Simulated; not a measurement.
# V_O-H in LuAsO4 (I4_1/amd), charge +2, part 3 of 3

How does the lattice of LuAsO4 (I4_1/amd) respond to V_O-H at charge +2, and which states lie at the filling edge? The model is a cell of 24 host atoms with 1 O taken out and 1 H put in.

Plane-wave PAW DFT, LDA; relaxation and single points of a defect supercell at fixed charge in a uniform background.

So far. Step 2 (Relaxation, LDA): Neighbours of the added atoms: H24: As5 1.52, Lu2 2.41, O12 2.50 Å. Step 4 (Single point on the relaxed structure): The largest moments in the atoms' spheres: O23 0.11, O11 0.11, O21 0.08, O16 0.07, O13 0.06, O14 0.05 μB.

## (5) Single point

Level of this step: plane-wave PAW DFT, LDA; single point of a charged defect supercell on the structure relaxed with LDA; PAW set soft_1.

The energy is taken again at a 2×2×2 shifted mesh, on the same structure.

qp2_M1.s5/input.yaml

```yaml
crystal:
  checkpoint: "../qp2_M1.relax_smeared.run"
  host: checkpoint
total_charge: 2
basis:
  ecutwfc: 420
  xc_grid: 2
hamiltonian:
  xc: lda
  pseudopotentials: { kind: paw, paw: { folder: soft_1 }, xc_functional: pbe }
kpoints:
  mp_grid: { grid: [2, 2, 2], shift: [0.5, 0.5, 0.5] }
magnetization:
  spin_polarized: true
  initial_magnetization: 1
  spin_locking: { lock_magnetization: hard }
scf:
  occupations: { method: fermi_dirac, width: 0.01 }
  max_iter: 60
  mixing: { algorithm: broyden }
output:
  forces: true
  eigenvalues: true
  charged_corrections:
    epsilon: [3.56, 3.56, 4.07]
    static_epsilon: [9.12, 9.12, 10.4]
    defect_position: [0.183945, 0.5, 0.56996]
checkpoint:
  write: "../qp2_M1.s5.run"
  compress: false
  write_wavefunctions: false
  write_every: 100000
```

Command:

```bash
dft run input.yaml --threads 4 --pin off --max-ram 15073MiB --backend cpu --events-out ev --progress --plain --runs-dir out
```

Numbers of over 12 decimals in the logs are rounded to 6 here.

What it wrote:

```text
[...]
Warning: This run holds its total moment fixed (magnetization.spin_locking.lock_magnetization: hard) and mixes its density by anderson or broyden (scf.mixing.algorithm, typed or taken by auto). [...]
[...]
Crystal: 24 atoms, lattice volume = 291.127 Å³
Basis set: ecut = 420 eV, 5713 PW (Γ), exchange–correlation on 96×96×90 points (8 copies of the dense FFT grid, shifted against one another)
Bands: 150, of which v1, the nominal top of the filled ones, is band 125 counted from 1 (124 counted from 0)
Symmetry: 1 space group operations
[...]
k-points: 4 of 8 (time reversal used)
[...]
Starting moments: Σ|m| = 1 μB on 24 of 24 sites
[...]
--- Forces (eV/Å), atoms counted from 1 ---
  atom   1  Lu    -0.02998285    -0.00175770    -0.00358868
  atom   2  Lu     0.08244949    -0.12478258     0.01868039
  atom   3  Lu    -0.03279010    -0.00156958    -0.02574186
  [... 1 atom left out ...]
  atom   5  As     0.02741870    -0.04722465     0.06083202
  [... 4 atoms left out ...]
  atom  10  O     -0.05110195    -0.05466700    -0.04383304
  [... 1 atom left out ...]
  atom  12  O     -0.01243315     0.00719303    -0.07642319
  [... 2 atoms left out ...]
  atom  15  O     -0.02729722     0.03620409     0.04362396
  [... 2 atoms left out ...]
  atom  18  O     -0.02411615     0.02513502     0.07609215
  [... 1 atom left out ...]
  atom  20  O      0.01069153     0.06521446    -0.02756713
  [... 1 atom left out ...]
  atom  22  O     -0.00552663     0.02494720     0.00388230
  [... 1 atom left out ...]
  atom  24  H     -0.00580133    -0.00616568     0.00544046
  max |Σ_I F_I| component: 1.65e-5 eV/Å
[...]
--- Band table (eV; the first three rows and the last of 8) ---
[...]
[... further k-points left out ...]
[key lines of the parts left out:]
SCF converged after 22 iterations
Magnetization: 1.0000 μB (125.0000 up, 124.0000 down)
Free energy (F): -85448.563084 eV
Fermi energy:    7.995264 (↑ 10.179451, ↓ 7.995263) eV
```

It took 43 s on 4 threads of Arm Neoverse V2, shared host; peak memory 1.2 GiB; 2.8 min of CPU time.

Under LDA at a 2×2×2 shifted mesh the largest force component on this structure is 0.30 eV/Å, so it isn't at rest in these settings. Filled and empty levels lie 0.02 eV apart.

The largest moments in the atoms' spheres: O23 0.11, O11 0.11, O21 0.08, O16 0.07, O13 0.06, O14 0.05 μB.

## (6) A series in threads

qp2_M1.s0/input.yaml, as its differences from qp2_M1.s5/input.yaml of step 5:

```diff
@@ -19,3 +19,2 @@
   max_iter: 60
-  mixing: { algorithm: broyden }
 output:
@@ -28,3 +27,3 @@
 checkpoint:
-  write: "../qp2_M1.s5.run"
+  write: "../qp2_M1.s0.run"
   compress: false
```

Single points on the same structure, on Arm Neoverse V2, shared host:

| setting | threads | energy less the last (eV) | largest force (eV/Å) | SCF cycles | time | peak memory (GiB) |
| --- | --- | --- | --- | --- | --- | --- |
| 1 | 1 | 0.0000 | 0.303 | 19 | 2.4 min | 0.85 |
| 2 | 2 | 0.0000 | 0.303 | 19 | 75 s | 0.88 |
| 4 | 4 | 0.0000 | 0.303 | 19 | 41 s | 1.2 |
| 8 | 4 | 0.0000 | 0.303 | 19 | 40 s | 1.2 |

From the caveats of place-levels on the LDA run of this state at a 2×2×2 shifted mesh, each cut to its opening words:

- charge +2 (1 μB): it parts from the run at its places by a charge that spreads by about 2.2 Å along one vector (1.2 Å or more is wide), by its potential at epsilon [3.56, 3.56, [...]
- charge +2 (1 μB): a band-filling correction moves a carrier to the host's band edge, which changes its energy by -0.242 eV
- charge +2 (1 μB): its alignment with the host at atomic sites is doubtful: the mean over the far sites moves by +0.1457 eV from their farther parts to their nearer, more than [...]
- charge +2 (1 μB): its displacements don't fall off away from the defect: farther atoms stand 0.058 Å off the host's places

## (7) What came out

| Item | Value |
| --- | --- |
| charge | +2 |
| total moment | 1.00 μB, locked in the input |
| energy gained in the first finished relaxation of this state as set up | 1.51 eV, from the start as set up |
| largest displacement from the places given at the start | 0.35 Å |
| atoms nearest to the centre | H 0.36, As 1.65, Lu 2.38, O 2.41, O 2.43, Lu 2.51 Å |
| states at the filling edge | filled in part |
| largest moment in an atom's sphere | 0.11 μB on O23; 1 other comes within a tenth of that |
| largest moment in an atom's sphere | 0.11 μB on O23; 1 other comes within a tenth of that |
| largest moment in an atom's sphere | 0.11 μB on O23; 1 other comes within a tenth of that |

In words: At charge +2 the cell relaxes by 1.51 eV from its start (a figure that depends in part on that start) in its first finished relaxation; after the last one (LDA) atoms stand up to 0.35 Å from the places given at the start. place-levels (LDA) holds charge +2 at 1 μB, and puts (+2/+1) at 0.00 eV (with band filling) above the valence top, with a gap of 3.96 eV. The energy fell by 1.511 eV from the randomly displaced start; against the sites as typed, H24 ends farthest off, by 0.35 Å, once the mean shift is taken out. Under LDA at a 2×2×2 shifted mesh the largest force component on this structure is 0.30 eV/Å, so it isn't at rest in these settings. Against a neutral run at the same places, place-levels reads the difference in charge as wide (2.20 Å where it is widest against the cell, wide from 1.19 Å); the carrier so read can be that of either run. Under LDA at a 2×2×2 shifted mesh, some levels at the filling edge are filled in part, under a smearing of 0.01 eV. Under LDA at a 2×2×2 shifted mesh, the place-levels run that reads this state adds a band-filling term of -0.24 eV, which it does where it finds carriers beyond a band edge of the host. Under LDA the spin or a carrier reads as spread out; as far as it is, those hyperfine couplings shrink as the cell grows and aren't those of a centre alone. Fixed occupations did not converge here, and a width of 0.01 eV did. Limits: the images are only 6.2 Å apart; LDA makes the gap too small and tends to spread out bound carriers; spin–orbit coupling, which can matter with heavy atoms, is left out; force components of up to 0.30 eV/Å remain in a run at the final settings.

[Logs are printed without paths, hosts, clocks, repeated set-up lines and the standing remarks that a program may print on its own settings, such as how far it seeks lower states.]

[Hosts, paths, dates, database ids (printed as entryN), source tags and the programs' standing remarks are cut or masked in the printed files.]

[A defect's name tells the site on which it was built; relaxed atoms can leave that site.]

[For some hosts the program warned that the k-mesh of the response run may be too coarse for force constants and the static dielectric constant; such warnings are not shown here.]
